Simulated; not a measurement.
# Al2O3 (R-3c): V_Al-H, q = −2

Aim: the structure, spin and electronic states of V_Al-H in Al2O3 (R-3c) with charge −2. The model is a cell of 80 host atoms with 1 Al taken out and 1 H put in.

Method: plane-wave PAW DFT, PBEsol; relaxation and single points of a defect supercell at fixed charge in a uniform background.

### 1. The starting structure

The cell holds 80 atoms: 31 Al, 48 O and 1 H. Its edges and angles: a = 10.280 Å, b = 10.280 Å, c = 10.280 Å, α = 55.3°, β = 55.3°, γ = 55.3°. It derives from Al2O3 (space group R-3c). Nearest the centre at fractional (0.426, 0.426, 0.426): H80 at 0.87 Å, O25 at 1.86 Å, O19 at 1.86 Å, O48 at 1.86 Å, O17 at 1.97 Å, O24 at 1.97 Å, O46 at 1.97 Å, Al1 at 2.66 Å. The cell carries charge −2.

The host's dielectric constants go in as inputs: (3.30, 3.30, 3.26) for the electrons alone, (9.72, 9.72, 11.81) with the ions, computed on the host (DFPT, PBEsol).

The cell's shortest repeat is 9.5 Å.

The run is spin-polarised, with the moment locked to 2 μB.

### 2. Geometry, PBEsol

Each atom starts 0.05 Å or so off its site in a random direction. Forces are taken at one point at (¼, ¼, ¼). The cell holds 2 electrons more than the neutral one, with a uniform background that keeps it neutral on the whole. The moment is locked at 2 μB to get this spin state; other moments, where tried, are runs of their own.

qm2_M2.relax/input.yaml reads:

```yaml
crystal:
  lattice:
    - [4.77386743, 2.75619364, 8.67653806]
    - [-4.77386743, 2.75619364, 8.67653806]
    - [0.0, -5.51238729, 8.67653806]
  atoms:
    - { symbol: Al, position: [0.32396044, 0.32396044, 0.32396044] }
    - { symbol: Al, position: [0.07396044, 0.07396044, 0.07396044] }
    - { symbol: Al, position: [0.17603956, 0.17603956, 0.17603956] }
    - { symbol: O, position: [0.22207012, 0.02792988, 0.375] }
    - { symbol: O, position: [0.47207012, 0.125, 0.27792988] }
    - { symbol: O, position: [0.02792988, 0.375, 0.22207012] }
    - { symbol: O, position: [0.375, 0.22207012, 0.02792988] }
    - { symbol: O, position: [0.125, 0.27792988, 0.47207012] }
    - { symbol: O, position: [0.27792988, 0.47207012, 0.125] }
    - { symbol: Al, position: [0.32396044, 0.32396044, 0.82396044] }
    - { symbol: Al, position: [0.42603956, 0.42603956, 0.92603956] }
    - { symbol: Al, position: [0.07396044, 0.07396044, 0.57396044] }
    - { symbol: Al, position: [0.17603956, 0.17603956, 0.67603956] }
    - { symbol: O, position: [0.22207012, 0.02792988, 0.875] }
    - { symbol: O, position: [0.47207012, 0.125, 0.77792988] }
    - { symbol: O, position: [0.02792988, 0.375, 0.72207012] }
    - { symbol: O, position: [0.375, 0.22207012, 0.52792988] }
    - { symbol: O, position: [0.125, 0.27792988, 0.97207012] }
    - { symbol: O, position: [0.27792988, 0.47207012, 0.625] }
    - { symbol: Al, position: [0.32396044, 0.82396044, 0.32396044] }
    - { symbol: Al, position: [0.42603956, 0.92603956, 0.42603956] }
    - { symbol: Al, position: [0.07396044, 0.57396044, 0.07396044] }
    - { symbol: Al, position: [0.17603956, 0.67603956, 0.17603956] }
    - { symbol: O, position: [0.22207012, 0.52792988, 0.375] }
    - { symbol: O, position: [0.47207012, 0.625, 0.27792988] }
    - { symbol: O, position: [0.02792988, 0.875, 0.22207012] }
    - { symbol: O, position: [0.375, 0.72207012, 0.02792988] }
    - { symbol: O, position: [0.125, 0.77792988, 0.47207012] }
    - { symbol: O, position: [0.27792988, 0.97207012, 0.125] }
    - { symbol: Al, position: [0.32396044, 0.82396044, 0.82396044] }
    - { symbol: Al, position: [0.42603956, 0.92603956, 0.92603956] }
    - { symbol: Al, position: [0.07396044, 0.57396044, 0.57396044] }
    - { symbol: Al, position: [0.17603956, 0.67603956, 0.67603956] }
    - { symbol: O, position: [0.22207012, 0.52792988, 0.875] }
    - { symbol: O, position: [0.47207012, 0.625, 0.77792988] }
    - { symbol: O, position: [0.02792988, 0.875, 0.72207012] }
    - { symbol: O, position: [0.375, 0.72207012, 0.52792988] }
    - { symbol: O, position: [0.125, 0.77792988, 0.97207012] }
    - { symbol: O, position: [0.27792988, 0.97207012, 0.625] }
    - { symbol: Al, position: [0.82396044, 0.32396044, 0.32396044] }
    - { symbol: Al, position: [0.92603956, 0.42603956, 0.42603956] }
    - { symbol: Al, position: [0.57396044, 0.07396044, 0.07396044] }
    - { symbol: Al, position: [0.67603956, 0.17603956, 0.17603956] }
    - { symbol: O, position: [0.72207012, 0.02792988, 0.375] }
    - { symbol: O, position: [0.97207012, 0.125, 0.27792988] }
    - { symbol: O, position: [0.52792988, 0.375, 0.22207012] }
    - { symbol: O, position: [0.875, 0.22207012, 0.02792988] }
    - { symbol: O, position: [0.625, 0.27792988, 0.47207012] }
    - { symbol: O, position: [0.77792988, 0.47207012, 0.125] }
    - { symbol: Al, position: [0.82396044, 0.32396044, 0.82396044] }
    - { symbol: Al, position: [0.92603956, 0.42603956, 0.92603956] }
    - { symbol: Al, position: [0.57396044, 0.07396044, 0.57396044] }
    - { symbol: Al, position: [0.67603956, 0.17603956, 0.67603956] }
    - { symbol: O, position: [0.72207012, 0.02792988, 0.875] }
    - { symbol: O, position: [0.97207012, 0.125, 0.77792988] }
    - { symbol: O, position: [0.52792988, 0.375, 0.72207012] }
    - { symbol: O, position: [0.875, 0.22207012, 0.52792988] }
    - { symbol: O, position: [0.625, 0.27792988, 0.97207012] }
    - { symbol: O, position: [0.77792988, 0.47207012, 0.625] }
    - { symbol: Al, position: [0.82396044, 0.82396044, 0.32396044] }
    - { symbol: Al, position: [0.92603956, 0.92603956, 0.42603956] }
    - { symbol: Al, position: [0.57396044, 0.57396044, 0.07396044] }
    - { symbol: Al, position: [0.67603956, 0.67603956, 0.17603956] }
    - { symbol: O, position: [0.72207012, 0.52792988, 0.375] }
    - { symbol: O, position: [0.97207012, 0.625, 0.27792988] }
    - { symbol: O, position: [0.52792988, 0.875, 0.22207012] }
    - { symbol: O, position: [0.875, 0.72207012, 0.02792988] }
    - { symbol: O, position: [0.625, 0.77792988, 0.47207012] }
    - { symbol: O, position: [0.77792988, 0.97207012, 0.125] }
    - { symbol: Al, position: [0.82396044, 0.82396044, 0.82396044] }
    - { symbol: Al, position: [0.92603956, 0.92603956, 0.92603956] }
    - { symbol: Al, position: [0.57396044, 0.57396044, 0.57396044] }
    - { symbol: Al, position: [0.67603956, 0.67603956, 0.67603956] }
    - { symbol: O, position: [0.72207012, 0.52792988, 0.875] }
    - { symbol: O, position: [0.97207012, 0.625, 0.77792988] }
    - { symbol: O, position: [0.52792988, 0.875, 0.72207012] }
    - { symbol: O, position: [0.875, 0.72207012, 0.52792988] }
    - { symbol: O, position: [0.625, 0.77792988, 0.97207012] }
    - { symbol: O, position: [0.77792988, 0.97207012, 0.625] }
    - { symbol: H, position: [0.518791, 0.357068, 0.447435] }
  host:
    repeats: [2, 2, 2]
    atoms:
      - { symbol: Al, position: [0.64792089, 0.64792089, 0.64792089] }
      - { symbol: Al, position: [0.85207911, 0.85207911, 0.85207911] }
      # ... 8 more atoms of the perfect host
total_charge: -2
basis:
  ecutwfc: 420
  xc_grid: 2
hamiltonian:
  xc: pbesol
kpoints:
  mp_grid: { grid: [1, 1, 1], shift: [0.25, 0.25, 0.25] }
magnetization:
  spin_polarized: true
  initial_magnetization: 2
  spin_locking: { lock_magnetization: hard }
scf:
  occupations: { method: fixed }
  max_iter: 80
output:
  forces: true
  charged_corrections:
    epsilon: [3.3, 3.3, 3.26]
    static_epsilon: [9.72, 9.72, 11.81]
    defect_position: [0.426048, 0.426048, 0.426048]
relax:
  f_tol: 0.02
  max_steps: 80
  random_displacement: { amplitude: 0.05, seed: 6041 }
checkpoint:
  write: "../qm2_M2.relax.run"
  compress: false
  write_wavefunctions: true
  write_every: 100000
```

Command:

```console
dft run input.yaml --threads 8 --pin off --max-ram 22609MiB --backend cpu --events-out ev --progress --plain --runs-dir out
```

Numbers of over 12 decimals in the logs are rounded to 6 here.

The log of the run:

```text
[... repeated set-up lines and file paths are left out, and long positions are rounded to six places ...]
Engine: dft, aarch64-unknown-linux-gnu
Pseudopotentials: kind: paw
Pseudopotential: Al, paw, valence charge 3, recommended cutoff 420 eV (normal), Al.paw
Pseudopotential: O, paw, valence charge 6, recommended cutoff 420 eV (normal), O.paw
Pseudopotential: H, paw, valence charge 1, recommended cutoff 420 eV (normal), H.paw
Functional definition: PBEsol
  exchange = pbesol_x
  correlation = pbesol_c
Crystal: 80 atoms, lattice volume = 684.980 Å³
Basis set: ecut = 420 eV, 13367 PW (Γ), exchange–correlation on 144×144×144 points (8 copies of the dense FFT grid, shifted against one another)
Bands: 273, of which v1, the nominal top of the filled ones, is band 192 counted from 1 (191 counted from 0)
Symmetry: 1 space group operations
k-points: 1
Non-local potential: Al, projectors of the file, l = 0: 2, l = 1: 2, l = 2: 1
Non-local potential: O, projectors of the file, l = 0: 2, l = 1: 2, l = 2: 1
Non-local potential: H, projectors of the file, l = 0: 2, l = 1: 1
PAW form: soft (Blöchl's): semilocal exchange-correlation on the pseudo side does not see the compensation charge
PAW frozen core: Al, regenerated for the run's functional, and the local potential with it (the file was generated under x = pbe(κ = 0.804, μ = 0.219515), c = pbe(β = 0.066725))
PAW frozen core: O, regenerated for the run's functional, and the local potential with it (the file was generated under x = pbe(κ = 0.804, μ = 0.219515), c = pbe(β = 0.066725))
PAW one-centre angular grid: Al, 110 points (default); XC on 64 Gauss nodes
PAW one-centre angular grid: O, 110 points (default); XC on 64 Gauss nodes
PAW one-centre angular grid: H, 110 points (default); XC on 64 Gauss nodes
Initial density: superposition of atomic densities (chi_scale 0.1, normalization cell, long waves kept (reshape's long-wave potential 0.18 eV rms))
Starting moments: Σ|m| = 2 μB on 80 of 80 sites
Initial wavefunctions: pseudopotential atomic-orbital guess
Functional: x = pbesol(κ = 0.804, μ = 0.123457), c = pbesol(β = 0.046)
SCF iter   1: F=—  HF=-43309.707193 eV  |F-HF|=—  |Δ(HF+E_count)|=         —  Δρ=5.34e-2 (↑5.27e-2 ↓5.34e-2)  dr2=7.46e1  dr2_m=2.84e-1  M=2.000 μB ∫|m|=2.000 μB  β_m=0.30  ethr=3.10e-3  ⟨swp⟩=5.0  Hψ=1650  notcnv=0  defer=156
preconditioner: auto → Resta (q_TF=auto, 2.477 Å⁻¹)  ε∞=3.4  [insulator: Δε(μ)=0.092 eV  Ē_g=18.130 eV  n_scr=174 (ndim 8)  ℏωp=27.8 eV  f_vac=0.000  ε∞_Penn≈3.4]
spin=Collinear: Resta preconditioning applied to the charge; magnetization (m = ρ↑ − ρ↓) channel mixes plain (no charge-response kernel on spin).
SCF iter   2: F=—  HF=-43293.304586 eV  |F-HF|=—  |Δ(HF+E_count)|=    1.64e1  Δρ=2.97e-2 (↑2.69e-2 ↓2.97e-2)  dr2=2.03e1  dr2_m=2.86e-1  M=2.000 μB ∫|m|=2.003 μB  β_m=0.43  ethr=3.10e-3  ⟨swp⟩=2.5  Hψ=910  notcnv=0  defer=157
SCF iter   3: F=—  HF=-43289.514247 eV  |F-HF|=—  |Δ(HF+E_count)|=    3.79e0  Δρ=2.84e-2 (↑1.38e-2 ↓2.84e-2)  dr2=9.03e0  dr2_m=7.27e-1  M=2.000 μB ∫|m|=2.038 μB  β_m=0.41  ethr=3.10e-3  ⟨swp⟩=3.0  Hψ=780  notcnv=0  defer=158
SCF iter   4: F=—  HF=-43288.340247 eV  |F-HF|=—  |Δ(HF+E_count)|=    1.17e0  Δρ=2.08e-2 (↑9.35e-3 ↓2.08e-2)  dr2=4.61e0  dr2_m=4.83e-1  M=2.000 μB ∫|m|=2.025 μB  β_m=0.49  ethr=2.35e-3  ⟨swp⟩=2.0  Hψ=866  notcnv=0  defer=156
SCF iter   5: F=—  HF=-43288.370252 eV  |F-HF|=—  |Δ(HF+E_count)|=   3.00e-2  Δρ=1.71e-2 (↑6.79e-3 ↓1.71e-2)  dr2=3.06e0  dr2_m=3.10e-1  M=2.000 μB ∫|m|=2.029 μB  β_m=0.44  ethr=1.20e-3  ⟨swp⟩=2.0  Hψ=681  notcnv=0  defer=155
SCF iter   6: F=—  HF=-43288.216701 eV  |F-HF|=—  |Δ(HF+E_count)|=   1.54e-1  Δρ=1.84e-2 (↑3.35e-3 ↓1.84e-2)  dr2=3.44e0  dr2_m=4.45e-1  M=2.000 μB ∫|m|=2.042 μB  β_m=0.35  ethr=7.97e-4  ⟨swp⟩=2.0  Hψ=634  notcnv=0  defer=158
SCF iter   7: F=—  HF=-43288.062699 eV  |F-HF|=—  |Δ(HF+E_count)|=   1.54e-1  Δρ=1.24e-2 (↑1.34e-3 ↓1.24e-2)  dr2=1.52e0  dr2_m=2.15e-1  M=2.000 μB ∫|m|=2.036 μB  β_m=0.28  ethr=7.97e-4  ⟨swp⟩=2.0  Hψ=486  notcnv=0  defer=155
SCF iter   8: F=—  HF=-43287.997621 eV  |F-HF|=—  |Δ(HF+E_count)|=   6.51e-2  Δρ=1.26e-2 (↑7.18e-4 ↓1.26e-2)  dr2=1.33e0  dr2_m=2.49e-1  M=2.000 μB ∫|m|=2.033 μB  β_m=0.27  ethr=3.96e-4  ⟨swp⟩=2.0  Hψ=402  notcnv=0  defer=153
SCF iter   9: F=—  HF=-43287.959526 eV  |F-HF|=—  |Δ(HF+E_count)|=   3.81e-2  Δρ=5.51e-3 (↑6.58e-4 ↓5.51e-3)  dr2=2.70e-1  dr2_m=4.95e-2  M=2.000 μB ∫|m|=2.026 μB  β_m=0.64  ethr=3.46e-4  ⟨swp⟩=1.0  Hψ=479  notcnv=0  defer=154
SCF iter  10: F=—  HF=-43287.958191 eV  |F-HF|=—  |Δ(HF+E_count)|=   1.33e-3  Δρ=3.97e-3 (↑8.38e-4 ↓3.97e-3)  dr2=1.45e-1  dr2_m=1.98e-2  M=2.000 μB ∫|m|=2.027 μB  β_m=0.51  ethr=7.04e-5  ⟨swp⟩=2.0  Hψ=778  notcnv=0  defer=158
SCF iter  11: F=—  HF=-43287.944191 eV  |F-HF|=—  |Δ(HF+E_count)|=   1.40e-2  Δρ=8.65e-4 (↑2.63e-4 ↓8.65e-4)  dr2=5.69e-3  dr2_m=1.10e-3  M=2.000 μB ∫|m|=2.025 μB  β_m=0.52  ethr=3.77e-5  ⟨swp⟩=2.0  Hψ=695  notcnv=0  defer=158
SCF iter  12: F=—  HF=-43287.945012 eV  |F-HF|=—  |Δ(HF+E_count)|=   8.21e-4  Δρ=7.88e-4 (↑1.20e-4 ↓7.88e-4)  dr2=4.06e-3  dr2_m=9.19e-4  M=2.000 μB ∫|m|=2.026 μB  β_m=0.70  ethr=1.48e-6  ⟨swp⟩=2.0  Hψ=629  notcnv=0  defer=158
[...]
relax step   2: F+E_penalty+E_count = -43289.77320417 eV  Δ(F+E_penalty+E_count) = -1.828e0 eV  max|allowed force component| = 2.539e0 eV/Å  Δτ_max = 0.1163 Å  (11 SCF iters, dr2 threshold 1.00e-4 eV, accepted)
relax step   3: F+E_penalty+E_count = -43290.88003129 eV  Δ(F+E_penalty+E_count) = -1.107e0 eV  max|allowed force component| = 6.589e-1 eV/Å  Δτ_max = 0.2000 Å  (11 SCF iters, dr2 threshold 1.00e-4 eV, accepted)
relax step   4: F+E_penalty+E_count = -43290.98914539 eV  Δ(F+E_penalty+E_count) = -1.091e-1 eV  max|allowed force component| = 2.277e-1 eV/Å  Δτ_max = 0.0925 Å  (13 SCF iters, dr2 threshold 2.92e-5 eV, accepted)
relax step   5: F+E_penalty+E_count = -43290.99650312 eV  Δ(F+E_penalty+E_count) = -7.358e-3 eV  max|allowed force component| = 2.353e-1 eV/Å  Δτ_max = 0.0575 Å  (13 SCF iters, dr2 threshold 3.49e-6 eV, accepted)
relax step   6: F+E_penalty+E_count = -43290.99902934 eV  Δ(F+E_penalty+E_count) = -2.526e-3 eV  max|allowed force component| = 2.994e-2 eV/Å  Δτ_max = 0.0190 Å  (10 SCF iters, dr2 threshold 6.61e-6 eV, accepted)
[...]
relax step   7: F+E_penalty+E_count = -43290.99942635 eV  Δ(F+E_penalty+E_count) = -3.970e-4 eV  max|allowed force component| = 1.687e-2 eV/Å  Δτ_max = 0.0037 Å  (11 SCF iters, accepted)
NSCF: frozen V_eff on 1 k-points
the band table was solved once a step of the walk had ended and its energy, with any forces and stress, was formed, with the checks that follow a solve (2862 applications of the Hamiltonian). They found nothing against the state; [...]
SCF converged after 11 iterations
Stability checked in part: among states of this total moment the steps that led to this state did not find it unstable. No probe was made; neither looks for a lower state of another moment (fixed_total_moment; see scf.lower_state_search)
Magnetization: 2.0000 μB (193.0000 up, 191.0000 down)
Absolute magnetization: 2.0184 μB (∫|ρ↑−ρ↓|, with the PAW one-centre terms)
Spin contamination: 0.0011 ħ² per cell (⟨S²⟩ above its minimum at these occupations)
Per-site moments (μB) at R_I (Å): [(0.00232726, 0.769475), (0.00386651, 0.765373), (0.00443775, 0.764406), [... 77 left out ...]
Free energy (F): -43290.999426 eV
Harris-Foulkes:  -43290.999426 eV  (|F-HF|=2.23e-9)
Internal energy: -43290.999426 eV  (E = F + TS)
E sigma→0 (E₀):  -43290.999426 eV
Fermi energy:    10.700625 (↑ 13.621538, ↓ 7.680662) eV
--- Per-component energies (eV) ---
  E_band       = 388.367377
  E_kinetic    = 9446.265827
  E_local      = -15997.578768  (includes V_loc(G=0)·N_el)
  E_nonlocal   = 2614.300149
  E_hartree    = 5868.126247
  E_xc         = -4834.314314
  E_vxc        = -5546.308547  (∫ρ·V_xc dr)
  E_paw        = -21443.021996  (= ΣΔE_a)
  E_vpaw       = -1864.683862  (= ΣTr[D̂ρ^β])
  E_aug_tail   = 0.119776  (compensation charges beyond the density's cutoff)
  E_ewald      = -18947.183477
  E_core_change = 2.287129  (= ΣΔE_core)
  E_smearing   = -0.000000  (= −TS)
  E_closure    = -0.000000  (closes the sum)
  E_deformation_potential = -36.524462  (in the stress; not in F)
  Σ components = -43290.999426   (vs F -43290.999426, Δ=0.00e0)
--- Forces (eV/Å), atoms counted from 1 ---
  atom   1  Al     0.00208280     0.00037143     0.00801728
  atom   2  Al    -0.00396532     0.00161025     0.00815886
  [... 14 atoms left out ...]
  atom  17  O      0.00012532    -0.00433397    -0.00082734
  [... 1 atom left out ...]
  atom  19  O     -0.00454338     0.00039836     0.00131412
  [... 4 atoms left out ...]
  atom  24  O     -0.00382996     0.00042613     0.00004788
  atom  25  O     -0.00512642     0.00114736    -0.00124590
  [... 6 atoms left out ...]
  atom  32  Al     0.00510823     0.00967172    -0.01244957
  [... 13 atoms left out ...]
  atom  46  O     -0.00012266     0.00451141    -0.00430094
  [... 1 atom left out ...]
  atom  48  O      0.00796661    -0.01095171     0.00734104
  [... 13 atoms left out ...]
  atom  62  Al     0.01090802    -0.00421345    -0.00201093
  [... 17 atoms left out ...]
  atom  80  H      0.00167029     0.00579499    -0.00696374
  max |Σ_I F_I| component: 1.99e-5 eV/Å
--- Charged-cell corrections in eV (Makov–Payne, q = -2.000 e, ε = [9.720, 9.720, 11.810]) ---
  F (periodic)     = -43290.999426  (uncorrected; the corrections below are reported, never added to it)
  E_corr1          = +0.909765  (monopole, q²α_M/2ε̄L, of the cell on which ε is isotropic)
  F Makov-Payne    = -43290.089662  (F + E_corr1; no measured alignment; for a localised charge, not one spread in a band: unchecked)
  no potential alignment in this run, which stands beside a crystal: run the host's input off dft write-host-input, and read the two finished runs by dft place-levels (neither reads a slab, a wire or a sheet, whose cell leaves a vacuum)
--- Band table (eV) ---
  k-point 0 ↑: bands = ["-11.8897", "-11.4980", "-11.1674", "-10.8556", [... 265 left out ...] "20.3812", "20.4259", "20.4566", "20.4770"]
  k-point 0 ↓: bands = ["-11.8610", "-11.4752", "-11.1373", "-10.8315", [... 265 left out ...] "20.4275", "20.4690", "20.5004", "20.5214"]
--- Relaxed structure (7 steps of the walk, 7 accepted, 0 SCFs on fresh bases) ---
  F+E_penalty+E_count = -43290.99942635 eV   max|allowed force component| = 1.687e-2 eV/Å
  atoms:
    - { symbol: Al, position: [0.331437, 0.329251, 0.329403] }
    - { symbol: Al, position: [0.074655, 0.073384, 0.073070] }
    [... 14 atoms left out ...]
    - { symbol: O, position: [0.372626, 0.208263, 0.531646] }
    [... 1 atom left out ...]
    - { symbol: O, position: [0.267930, 0.474999, 0.636266] }
    [... 4 atoms left out ...]
    - { symbol: O, position: [0.209683, 0.531217, 0.369598] }
    - { symbol: O, position: [0.477953, 0.634559, 0.266268] }
    [... 6 atoms left out ...]
    - { symbol: Al, position: [0.090517, 0.566763, 0.565129] }
    [... 13 atoms left out ...]
    - { symbol: O, position: [0.533065, 0.369916, 0.209236] }
    [... 1 atom left out ...]
    - { symbol: O, position: [0.629411, 0.277786, 0.469281] }
    [... 13 atoms left out ...]
    - { symbol: Al, position: [0.568605, 0.565618, 0.087590] }
    [... 17 atoms left out ...]
    - { symbol: H, position: [0.527543, 0.383435, 0.455661] }
```

Run time: 1.8 min. Hardware: 8 threads of Arm Neoverse V2, shared host; peak memory 2.3 GiB.

The steps of the relaxation:

| step | energy less that of the first step (eV) | largest force component (eV/Å) |
| --- | --- | --- |
| 1 | 0.0000 | 3.5513 |
| 2 | -1.8283 | 2.5394 |
| 3 | -2.9351 | 0.6589 |
| 4 | -3.0442 | 0.2277 |
| 5 | -3.0516 | 0.2353 |
| 6 | -3.0541 | 0.0299 |
| 7 | -3.0545 | 0.0169 |

The atoms that moved most (Å, from the sites as typed, ahead of the random displacement, the mean shift of all atoms taken out):

| atom | dx | dy | dz | length |
| --- | --- | --- | --- | --- |
| H80 | -0.092 | 0.046 | 0.376 | 0.390 |
| Al1 | 0.003 | -0.001 | 0.158 | 0.158 |
| O24 | -0.082 | -0.001 | -0.126 | 0.150 |
| O17 | 0.047 | -0.071 | -0.108 | 0.137 |
| O46 | 0.041 | 0.065 | -0.111 | 0.135 |
| Al32 | 0.106 | 0.069 | 0.005 | 0.126 |
| Al62 | 0.007 | -0.119 | 0.000 | 0.119 |
| O19 | -0.069 | -0.087 | 0.037 | 0.117 |

The largest force component ends at 0.0169 eV/Å, within the tolerance of 0.02 eV/Å. The energy fell by 3.05 eV, counted from the randomly displaced start.

The atoms nearest to the centre after the run:

| atom | distance (Å) |
| --- | --- |
| H80 | 1.031 |
| O48 | 1.885 |
| O19 | 1.969 |
| O25 | 1.969 |
| O17 | 2.109 |
| O46 | 2.112 |
| O24 | 2.115 |
| Al1 | 2.499 |

Neighbours of the added atoms: H80: O48 1.00, O25 2.15, O19 2.22 Å.

(Part 1 of 2 ends here.)

[Logs are printed without paths, hosts, clocks, repeated set-up lines and the standing remarks that a program may print on its own settings, such as how far it seeks lower states.]

[Hosts, paths, dates, database ids (printed as entryN), source tags and the programs' standing remarks are cut or masked in the printed files.]

[A defect's name tells the site on which it was built; relaxed atoms can leave that site.]

[For some hosts the program warned that the k-mesh of the response run may be too coarse for force constants and the static dielectric constant; such warnings are not shown here.]
